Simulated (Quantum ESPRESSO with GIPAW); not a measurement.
# From a shielding tensor to span, skew and asymmetry: 17O in HfO2

A GIPAW calculation (PBEsol, plane-wave PAW, Quantum ESPRESSO with GIPAW in a patched development version; no macroscopic shape term) gives this shielding tensor, in ppm and Cartesian axes, for one O site of HfO2 (atom 5; bound to Hf3; site symmetry 1):

```
   -193.93       10.39      -39.48
     14.16     -104.80     -113.64
    -35.70      -98.27      -32.89
```

The cell is the P2_12_12 form of a database entry, atoms relaxed, static and at 0 K, with no spin-orbit coupling beside its heavy atoms.

**Task.** Find the isotropic shielding, the principal values, span and skew, and the reduced anisotropy and asymmetry.

1. The isotropic value is a third of the trace: (-193.93 − 104.80 − 32.89) / 3 = -110.5 ppm.

2. Line positions depend to first order on the symmetric part alone, (σ + σᵀ)/2. The antisymmetric part, at most 7.7 ppm here, drops out. Less the isotropic value, the symmetric part is

```
    -83.39       12.28      -37.59
     12.28        5.74     -105.96
    -37.59     -105.96       77.65
```

3. For this traceless matrix D, let p = tr(D²)/6 = 6433 and q = det(D)/2 = 488488. With φ = arccos(q / p^(3/2)) / 3 = 6.26°, the eigenvalues are 2√p cos(φ + 120°·m): 159.5, -64.6 and -94.9. So σ11 = -205.4, σ22 = -175.1 and σ33 = 48.9 ppm.

4. Span Ω = σ33 − σ11 = 254.3 ppm. Skew κ = 3(σ_iso − σ22)/Ω = 0.76.

5. In the Haeberlen order, zz is the value farthest from σ_iso (48.9), yy the nearest (-175.1). The reduced anisotropy is σ_zz − σ_iso = 159.5 ppm and η = (σ_yy − σ_xx)/(σ_zz − σ_iso) = 0.19.

6. From the shielding alone, a static powder pattern of a rigid site is 254.3 ppm wide, with its peak 224.0 ppm from the most shielded edge; the quadrupolar coupling of this nucleus reshapes it and can swamp it.

Wall times in the study that this comes from, which may hold more runs than are used here (PBEsol, HfO2, 12 atoms, k-mesh 4×4×4, cutoff 55 Ry), all on 4 MPI ranks of Arm Neoverse V1, shared host:

| program | run | wall time |
| --- | --- | --- |
| Quantum ESPRESSO's pw.x | SCF | 98 s |
| Quantum ESPRESSO's gipaw.x | NMR shieldings | 10 min |

Each time is that of one step. Some steps read the files of earlier runs, which need not all be listed here.

[Banner, clock, file and message-heading lines were taken out of the pw.x and gipaw.x logs.]

[Logs are printed without paths, hosts, clocks, repeated set-up lines and the standing remarks that a program may print on its own settings, such as how far it seeks lower states.]

[Hosts, paths, dates, database ids (printed as entryN), source tags and the programs' standing remarks are cut or masked in the printed files.]

[This study's Quantum ESPRESSO runs used a patched development version (8.0dev).]
